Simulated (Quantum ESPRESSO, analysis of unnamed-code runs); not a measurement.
Entries from a set of simulations; values are calculated unless marked as measured.

### Vibrations at H_C in MgB2C2 (Pnnm) from displaced atoms (Quantum ESPRESSO)

The cell holds 60 atoms: 12 Mg, 24 B, 23 C and 1 H. Cell: a = 8.525 Å, b = 8.525 Å, c = 8.298 Å, α = 90.0°, β = 90.0°, γ = 65.6°. It derives from MgB2C2. Nearest the centre at fractional (0.503, 0.718, 0.500): H34 at 1.54 Å, B28 at 1.60 Å, B49 at 1.79 Å, B29 at 1.79 Å, Mg44 at 2.33 Å, Mg24 at 2.33 Å, Mg22 at 2.37 Å, C59 at 2.69 Å. The cell carries charge +1.

* method: Quantum ESPRESSO plane-wave DFT, PBEsol, GBRV 1.5 PBEsol potentials; relaxation of all atoms of a defect supercell at fixed charge in a uniform background (and 2 further levels or steps)
* program: Quantum ESPRESSO 7.5 and analysis of the unnamed code runs 0.2.0
* settings of one run: cutoff 612.256 eV, 150 bands, valence C: 4.0, H: 1.0, Mg: 10.0, B: 3.0 e, potential kinds C: us, H: us, Mg: us, B: us
* cost: 19 runs, 15 min in all on 4 MPI ranks of Arm Neoverse V2, shared host (the runs of this entry)
* notes: The cell carries charge +1 in a uniform background. Limits: harmonic modes at zero temperature, one cell at the zone centre, and PBEsol’s own bond lengths, which move frequencies by a few per cent; hydrogen in a bridge or a short hydrogen bond is strongly anharmonic, and modes on the outer displaced atoms depend on the cut.
* atoms displaced: 3
* highest modes: 2235, 910, 786, 720 cm⁻¹
* highest mode lies on: H34, share 0.94

The highest mode lies at 2235 cm⁻¹, with a share of 0.94 on H34. In the relaxed cell the nearest neighbours of H34 are B28 at 1.25 Å, Mg22 at 2.03 Å and B26 at 2.17 Å.

[Hosts, paths, dates, database ids (printed as entryN), source tags and the programs' standing remarks are cut or masked in the printed files.]
